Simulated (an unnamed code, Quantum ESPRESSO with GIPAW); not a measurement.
## 19F and 205Tl NMR of TlF, calculated

Aim: the magnetic shielding of every site in TlF.

**The experiment.** The 19F shift is -19.1 ppm against CFCl3, in “NMR shieldings from density functional perturbation theory: GIPAW versus all-electron calculations” (2016; arXiv:1609.03770), quoting earlier work.

Main program and level: Quantum ESPRESSO with GIPAW 8.0dev (patched build); DFT, PBEsol, plane-wave PAW (pslibrary 1.0.0 recipes), scalar-relativistic, GIPAW; a patched development version of the program.

## 1. Set-up

The structure is orthorhombic, space group Pbcm (No. 57). The conventional cell has a = 6.096 Å, b = 5.489 Å, c = 5.183 Å, α = 90.00°, β = 90.00°, γ = 90.00°. Tl has 2 F at 2.44 to 2.52 Å nearest. F has 2 Tl at 2.44 to 2.52 Å nearest. Farther neighbours and most contacts between anions are not listed.

The cell is an entry of the Crystallography Open Database.

This structure had its atoms relaxed beforehand (DFT, PBEsol, plane-wave PAW (pslibrary 1.0.0 recipes), Quantum ESPRESSO with GIPAW), starting from the database entry, since shieldings follow bond lengths closely.

## 2. Self-consistent run

The shielding is a linear response of the occupied states, which this run provides. It is converged far beyond what an energy needs, since the response uses the wavefunctions themselves. No empty states are asked for: the response is solved without them. The mesh has a spacing of 0.23 Å⁻¹ at most. The PAW files were made with ld1.x from the pslibrary 1.0.0 recipes, with GIPAW reconstruction switched on (the recipe of F slightly mended, as the packaged one fails to give a sound file).

scf.in reads:

```
&control
  calculation = 'scf'
  prefix = 'x'
  outdir = './tmp/'
  pseudo_dir = './'
/
&system
  ibrav = 0
  nat = 8
  ntyp = 2
  ecutwfc = 55
  ecutrho = 330
  nbnd = 40
/
&electrons
  conv_thr = 1.0d-10
  mixing_beta = 0.7
  electron_maxstep = 100
/
ATOMIC_SPECIES
  Tl 204.380 Tl.pbesol-dn-kjpaw_psl.1.0.0-gipaw.UPF
  F 18.998 F.pbesol-n-kjpaw_psl.1.0.0-gipaw.UPF
CELL_PARAMETERS angstrom
  6.09556000 0.00000000 0.00000000
  0.00000000 5.48860000 0.00000000
  0.00000000 0.00000000 5.18300000
ATOMIC_POSITIONS crystal
  Tl 0.74681675 0.50735013 0.25000000
  Tl 0.25318325 0.49264987 0.75000000
  Tl 0.74681675 0.99264987 0.75000000
  Tl 0.25318325 0.00735013 0.25000000
  F 0.14380543 0.56414660 0.25000000
  F 0.85619457 0.43585340 0.75000000
  F 0.14380543 0.93585340 0.75000000
  F 0.85619457 0.06414660 0.25000000
K_POINTS automatic
  5 5 6 1 1 1
```

The run is started by

```console
> mpirun -np 4 pw.x -nk 4 -in scf.in > scf.out
```

The log of the run:

```text
using ibrav=0 with symmetry is DISCOURAGED, use correct ibrav instead

     bravais-lattice index     =            0
     lattice parameter (alat)  =      11.5189  a.u.
     unit-cell volume          =    1170.1809 (a.u.)^3
     number of atoms/cell      =            8
     number of atomic types    =            2
     number of electrons       =        80.00
     number of Kohn-Sham states=           40
     kinetic-energy cutoff     =      55.0000  Ry
     charge density cutoff     =     330.0000  Ry
     scf convergence threshold =      1.0E-10
     mixing beta               =       0.7000
     number of iterations used =            8  plain     mixing
     Exchange-correlation= SLA-PW-PSX-PSC
                           (   1   4  10   8   0   0   0)
[...]
Tl               13.00   204.38000     Tl( 1.00)
     F                 7.00    18.99800     F ( 1.00)

      8 Sym. Ops., with inversion, found ( 6 have fractional translation)
[...]
number of k points=    27
[...]
Dense  grid:   118413 G-vectors     FFT dimensions: (  72,  60,  60)

     Smooth grid:    64517 G-vectors     FFT dimensions: (  60,  50,  48)

     Initial potential from superposition of free atoms

     starting charge      79.9824, renormalised to      80.0000
     Starting wfcs are   52 randomized atomic wfcs

     Self-consistent Calculation

     iteration #  1     ecut=    55.00 Ry     beta= 0.70
     Davidson diagonalization with overlap
     ethr =  1.00E-02,  avg # of iterations =  1.0

     total energy              =   -3538.22219495 Ry
     estimated scf accuracy    <       1.13070897 Ry

     iteration #  2     ecut=    55.00 Ry     beta= 0.70
     Davidson diagonalization with overlap
     ethr =  1.41E-03,  avg # of iterations =  4.5

     total energy              =   -3538.21967845 Ry
     estimated scf accuracy    <       3.35079430 Ry

     iteration #  3     ecut=    55.00 Ry     beta= 0.70
     Davidson diagonalization with overlap
     ethr =  1.41E-03,  avg # of iterations =  3.1

     total energy              =   -3538.83744313 Ry
     estimated scf accuracy    <       0.01320747 Ry

[...]
total energy              =   -3538.84339631 Ry
[...]
iteration # 13     ecut=    55.00 Ry     beta= 0.70
     Davidson diagonalization with overlap
     ethr =  5.59E-12,  avg # of iterations =  2.0

     total energy              =   -3538.84339632 Ry
     estimated scf accuracy    <          3.7E-10 Ry

     iteration # 14     ecut=    55.00 Ry     beta= 0.70
     Davidson diagonalization with overlap
     ethr =  4.64E-13,  avg # of iterations =  3.2

     End of self-consistent calculation
     [one-electron energies left out]

!    total energy              =   -3538.84339632 Ry
     total all-electron energy =   -162721.605297 Ry
     estimated scf accuracy    <          3.7E-11 Ry

     The total energy is the sum of the following terms:
     one-electron contribution =    -205.51682894 Ry
     hartree contribution      =     170.90676277 Ry
     xc contribution           =    -166.31861934 Ry
     ewald contribution        =    -439.82318544 Ry
     one-center paw contrib.   =   -2898.09152536 Ry

     convergence has been achieved in  14 iterations
[...]
JOB DONE.
```

Wall time 75 s (4 MPI ranks of Arm Neoverse V1, shared host); peak memory 1 GiB; 5 min of CPU time.

It converged in 14 cycles to an estimated accuracy of 4e-11 Ry, on 27 irreducible k-points.

## 3. GIPAW: job nmr

A uniform field breaks periodicity, so gipaw.x applies it as a wave of small q and takes the limit. It solves for the first-order states, builds the induced current and gets the field at each nucleus by Biot–Savart; the PAW spheres add what the smooth waves miss near the nuclei. pawproj makes the reconstruction use the PAW data sets' own projectors.

nmr.in reads:

```
&inputgipaw
  job = 'nmr'
  prefix = 'x'
  tmp_dir = './tmp/'
  restart_mode = 'from_scratch'
  verbosity = 'low'
  q_gipaw = 0.01
  spline_ps = .true.
  conv_threshold = 1.0d-14
  use_nmr_macroscopic_shape = .false.
  pawproj(1) = .true.
  pawproj(2) = .true.
/
```

The run is started by

```console
> mpirun -np 4 gipaw.x -in nmr.in > nmr.out
```

The log of the run:

```text
[banner, memory and clock lines left out]
[a note of our patched build left out]

     Parallelizing q-star over 1 images

     IMPORTANT: XC functional enforced from input :
     Exchange-correlation= PBESOL
                           (   1   4  10   8   0   0   0)
     Any further DFT definition will be discarded
     Please, verify this is what you really want

[...]
alpha_pv=     41.4831 eV

     spline_ps is .false., expect some extrapolation errors

     q-space interpolation up to    66.00 Rydberg

     GIPAW job: nmr
     NMR macroscopic correction: no
[...]
Computing the magnetic susceptibility     isolve=0    ethr=  0.1000E-13
     Starting from scratch
     k-point #    1 of    27      pool #  1    cpu time:       1.2
[...]
End of magnetic susceptibility calculation

     f-sum rule (1st term):
           -73.5835          0.0000          0.0000
             0.0000        -73.5742          0.0000
             0.0000          0.0000        -73.5711

     f-sum rule (2nd term):
            -1.4513          0.0000          0.0000
             0.0000         -1.4604          0.0000
             0.0000          0.0000         -1.4637

     f-sum rule (should be   -75.0232):
           -75.0348          0.0000          0.0000
             0.0000        -75.0346          0.0000
             0.0000          0.0000        -75.0348

[... susceptibilities left out ...]
     Contributions to the NMR chemical shifts: -------------------------------

     Macroscopic shape contribution in ppm:                    0.00
             0.0000          0.0000          0.0000
             0.0000          0.0000          0.0000
             0.0000          0.0000          0.0000

     Core contribution in ppm:

     Atom  1  Tl  pos: (  0.746817  0.456831  0.212573)  core sigma:       10872.06
     Atom  2  Tl  pos: (  0.253183  0.443595  0.637718)  core sigma:       10872.06
     Atom  3  Tl  pos: (  0.746817  0.893808  0.637718)  core sigma:       10872.06
     Atom  4  Tl  pos: (  0.253183  0.006618  0.212573)  core sigma:       10872.06
     Atom  5  F   pos: (  0.143805  0.507972  0.212573)  core sigma:         305.83
     Atom  6  F   pos: (  0.856195  0.392454  0.637718)  core sigma:         305.83
     Atom  7  F   pos: (  0.143805  0.842667  0.637718)  core sigma:         305.83
     Atom  8  F   pos: (  0.856195  0.057759  0.212573)  core sigma:         305.83

     Bare contribution in ppm:

     Atom  1  Tl  pos: (  0.746817  0.456831  0.212573)  bare sigma:         127.26
[...]
Atom  2  Tl  pos: (  0.253183  0.443595  0.637718)  bare sigma:         127.26
[...]
Atom  3  Tl  pos: (  0.746817  0.893808  0.637718)  bare sigma:         127.26
[...]
Atom  4  Tl  pos: (  0.253183  0.006618  0.212573)  bare sigma:         127.26
[...]
Atom  5  F   pos: (  0.143805  0.507972  0.212573)  bare sigma:          56.36
[...]
Atom  6  F   pos: (  0.856195  0.392454  0.637718)  bare sigma:          56.36
[...]
Atom  7  F   pos: (  0.143805  0.842667  0.637718)  bare sigma:          56.36
[...]
Atom  8  F   pos: (  0.856195  0.057759  0.212573)  bare sigma:          56.36
[...]
Diamagnetic contribution in ppm:

     Atom  1  Tl  pos: (  0.746817  0.456831  0.212573)  dia sigma:          31.81
[...]
Atom  2  Tl  pos: (  0.253183  0.443595  0.637718)  dia sigma:          31.81
[...]
Atom  3  Tl  pos: (  0.746817  0.893808  0.637718)  dia sigma:          31.81
[...]
Atom  4  Tl  pos: (  0.253183  0.006618  0.212573)  dia sigma:          31.81
[...]
Atom  5  F   pos: (  0.143805  0.507972  0.212573)  dia sigma:          42.46
[...]
Atom  6  F   pos: (  0.856195  0.392454  0.637718)  dia sigma:          42.46
[...]
Atom  7  F   pos: (  0.143805  0.842667  0.637718)  dia sigma:          42.46
[...]
Atom  8  F   pos: (  0.856195  0.057759  0.212573)  dia sigma:          42.46
[...]
Paramagnetic contribution in ppm:

     Atom  1  Tl  pos: (  0.746817  0.456831  0.212573)  para sigma:         142.96
[...]
Atom  2  Tl  pos: (  0.253183  0.443595  0.637718)  para sigma:         142.96
[...]
Atom  3  Tl  pos: (  0.746817  0.893808  0.637718)  para sigma:         142.96
[...]
Atom  4  Tl  pos: (  0.253183  0.006618  0.212573)  para sigma:         142.96
[...]
Atom  5  F   pos: (  0.143805  0.507972  0.212573)  para sigma:          69.55
[...]
Atom  6  F   pos: (  0.856195  0.392454  0.637718)  para sigma:          69.55
[...]
Atom  7  F   pos: (  0.143805  0.842667  0.637718)  para sigma:          69.55
[...]
Atom  8  F   pos: (  0.856195  0.057759  0.212573)  para sigma:          69.55
[...]
Paramagnetic US occ-occ contribution in ppm:

     Atom  1  Tl  pos: (  0.746817  0.456831  0.212573)  para_oo sigma:          -5.96
[...]
Atom  2  Tl  pos: (  0.253183  0.443595  0.637718)  para_oo sigma:          -5.96
[...]
Atom  3  Tl  pos: (  0.746817  0.893808  0.637718)  para_oo sigma:          -5.96
[...]
Atom  4  Tl  pos: (  0.253183  0.006618  0.212573)  para_oo sigma:          -5.96
[...]
Atom  5  F   pos: (  0.143805  0.507972  0.212573)  para_oo sigma:           0.39
[...]
Atom  6  F   pos: (  0.856195  0.392454  0.637718)  para_oo sigma:           0.39
[...]
Atom  7  F   pos: (  0.143805  0.842667  0.637718)  para_oo sigma:           0.39
[...]
Atom  8  F   pos: (  0.856195  0.057759  0.212573)  para_oo sigma:           0.39
[...]
Paramagnetic US L_R Q_R contribution in ppm:

     Atom  1  Tl  pos: (  0.746817  0.456831  0.212573)  para_lq sigma:       -2021.30
[...]
Atom  2  Tl  pos: (  0.253183  0.443595  0.637718)  para_lq sigma:       -2021.30
[...]
Atom  3  Tl  pos: (  0.746817  0.893808  0.637718)  para_lq sigma:       -2021.30
[...]
Atom  4  Tl  pos: (  0.253183  0.006618  0.212573)  para_lq sigma:       -2021.30
[...]
Atom  5  F   pos: (  0.143805  0.507972  0.212573)  para_lq sigma:        -347.20
[...]
Atom  6  F   pos: (  0.856195  0.392454  0.637718)  para_lq sigma:        -347.20
[...]
Atom  7  F   pos: (  0.143805  0.842667  0.637718)  para_lq sigma:        -347.20
[...]
Atom  8  F   pos: (  0.856195  0.057759  0.212573)  para_lq sigma:        -347.20
[...]
Total NMR chemical shifts in ppm: ---------------------------------------
     (adopting the Simpson convention for anisotropy and asymmetry)-----------

     Atom  1  Tl  pos: (  0.746817  0.456831  0.212573)  Total sigma:        9146.84
          9422.5431       -142.2704         -0.0000
          -112.1388       9049.1337         -0.0000
            -0.0000         -0.0000       8968.8397

     Tl      1    anisotropy:    472.38    eta:    0.1304
[...]
Atom  2  Tl  pos: (  0.253183  0.443595  0.637718)  Total sigma:        9146.84
[... its tensor is left out ...]
     Atom  3  Tl  pos: (  0.746817  0.893808  0.637718)  Total sigma:        9146.84
[... its tensor is left out ...]
     Atom  4  Tl  pos: (  0.253183  0.006618  0.212573)  Total sigma:        9146.84
[... its tensor is left out ...]
     Atom  5  F   pos: (  0.143805  0.507972  0.212573)  Total sigma:         127.39
           140.7923          7.9587         -0.0000
            35.6810        126.7164         -0.0000
             0.0000          0.0000        114.6728

     F       5    anisotropy:     43.93    eta:    0.1313
[...]
Atom  6  F   pos: (  0.856195  0.392454  0.637718)  Total sigma:         127.39
[... its tensor is left out ...]
     Atom  7  F   pos: (  0.143805  0.842667  0.637718)  Total sigma:         127.39
[... its tensor is left out ...]
     Atom  8  F   pos: (  0.856195  0.057759  0.212573)  Total sigma:         127.39
[... its tensor is left out ...]
```

Wall time 24 min (4 MPI ranks); peak memory 0.54 GiB; 1.6 h of CPU time.

The f-sum rule is met to 0.012 of 75.0 (0.02 %). Converged shieldings require that this miss be small, but a small miss does not prove them.

From the symmetric part of each tensor, with principal values σ11 ≤ σ22 ≤ σ33: σ_iso is their mean, the span is σ33 − σ11 and the skew 3(σ_iso − σ22)/span. (gipaw.x prints an anisotropy in another convention.)

| site | atom no. | atoms in cell | σ_iso (ppm) | span (ppm) | skew |
| --- | --- | --- | --- | --- | --- |
| Tl | 1 | 4 | 9147 | 493 | 0.83 |
| F | 5 | 4 | 127.4 | 45.9 | 0.83 |

The macroscopic shape term is switched off. For a spherical sample the valence susceptibility of this run would add about 12 ppm to every site, a rough estimate, since the susceptibility converges slowly and lacks part of the PAW terms. Differences within the crystal don't depend on it, but shieldings of different compounds can't be compared to better than a few ppm without it.

In this run the largest span among the lighter atoms is that of F (site symmetry m), with principal values 110.8, 114.7 and 156.7 ppm.

## 4. NMR parameters by site

Covalently bonded atoms count as neighbours within 1.18 times the sum of their radii. Otherwise a cation's neighbours lie within 1.2 times its shortest bond (1.3 for large cations, each anion's radius taken off where they differ), and an anion's are the cations that count it.

| site | atom no. | atoms in cell | surroundings | bonds (Å) | σ_iso (ppm) |
| --- | --- | --- | --- | --- | --- |
| Tl | 1 | 4 | TlF5 | 2.44 to 3.13 | 9147 |
| F | 5 | 4 | bound to Tl5 | 2.44 to 3.13 | 127.4 |

Simulated spectrum: 19F MAS at 25 kHz, 9.4 T (376.7 MHz), lines broadened by 2 ppm; the axis counts ppm from the isotropic position of F, as −Δσ; rigid lattice, with dipolar and J couplings left out. Its lines over 1.5 % of the strongest:

| offset (ppm) | area |
| --- | --- |
| 0.0 | 1.00 |

Simulated spectrum: 205Tl static powder, 23.5 T (586.9 MHz), lines broadened by 9.9 ppm; the axis counts ppm from the isotropic position of Tl, as −Δσ; rigid lattice, with dipolar and J couplings left out.

offset (ppm), intensity and a bar:
```
      237       0.00 
      218       0.00 
      199       0.01 
      180       0.18 #####
      163       0.62 ###################
      144       0.87 ##########################
      136       1.00 ##############################
      125       0.72 ######################
      107       0.54 ################
       88       0.45 ##############
       69       0.40 ############
       52       0.36 ###########
       33       0.33 ##########
       14       0.31 #########
       -5       0.29 #########
      -23       0.27 ########
      -41       0.26 ########
      -60       0.25 #######
      -78       0.24 #######
      -97       0.23 #######
     -116       0.22 #######
     -133       0.22 ######
     -152       0.21 ######
     -171       0.20 ######
     -190       0.20 ######
     -208       0.19 ######
     -227       0.19 ######
     -246       0.18 #####
     -263       0.18 #####
     -282       0.17 #####
     -301       0.17 #####
     -319       0.04 #
     -338       0.00 
     -357       0.00 
     -374       0.00
```

Most prominent maxima (ppm: height): 136: 1.00.

## 5. Cost against result

Each row names what was changed: the structure as given shows what the relaxation did; another cutoff tests the basis.

Changes of σ_iso (ppm) against the run above (PBEsol, cutoffs 55 and 330 Ry, mesh 5×5×6, 1.7 h). Times are CPU times of pw.x and gipaw.x together, on 4 MPI ranks of Arm Neoverse V1, shared host; on a shared host they are rough. A run is marked as doubtful where the f-sum miss passes 0.015 electrons, or that much for each three atoms in larger cells (with Tl, Pb, Hg, Bi or Sn a third of that, or a mesh spacing over 0.26 Å⁻¹), or where the susceptibility is unphysically large.

| run | CPU time | f-sum miss | Tl | F |
| --- | --- | --- | --- | --- |
| structure as given | 1.7 h | 0.012 | +4.3 | -0.9 |
| cutoffs 40 and 320 Ry (marked) | 60 min | 0.10 | +9.8 | +0.8 |

The largest move is +9.8 ppm, on Tl, from cutoffs 40 and 320 Ry.

## 6. Comparison with the measured values

Without a fitted line the measured shift still tests the calculation: for an exact theory σ + δ is one number for all compounds of a nucleus, up to the shape term, which is left out of σ and differs by some ppm between compounds.

| nucleus, site | σ_iso (ppm) | measured δ (ppm) | σ + δ (ppm) | σ + δ of other compounds, same level |
| --- | --- | --- | --- | --- |
| 19F, F | 127.4 | -19.1 | 108.3 | HgF2 141.3 |

## 7. What came out

```yaml
19f_shielding_without_shape_term: 127.4 ppm
205tl_shielding_without_shape_term: 9147 ppm
```

19F has one site (bound to Tl5), with isotropic shielding 127.4 ppm (shape term left out). A shift needs a reference, δ = σ_ref − σ, fixed on measured compounds; for 19F of this kind at this level too few were at hand, or they scattered too widely about a line, so none is given. For 19F, σ + δ is 108.3 ppm here and 141.3 ppm in HgF2: with that reference and slope one the shift would be off by +33.0 ppm. A finer mesh and a higher cutoff were not carried through on these files. Spin-orbit coupling is missing, which matters for Tl and for the light atoms bound to such centres. The scalar-relativistic files are used with non-relativistic response operators, which weighs most on the heavy atoms' own shieldings. This build of gipaw.x prints that it is not audited and that its numbers are no references by themselves. It also reports spline_ps as false although the input sets it; why was not traced.

[Banner, clock, file and message-heading lines were taken out of the pw.x and gipaw.x logs.]

[Logs are printed without paths, hosts, clocks, repeated set-up lines and the standing remarks that a program may print on its own settings, such as how far it seeks lower states.]

[Hosts, paths, dates, database ids (printed as entryN), source tags and the programs' standing remarks are cut or masked in the printed files.]

[Where no reference line passes its bar on scatter, no shift is given, so a measured shift of this compound may stand uncompared.]
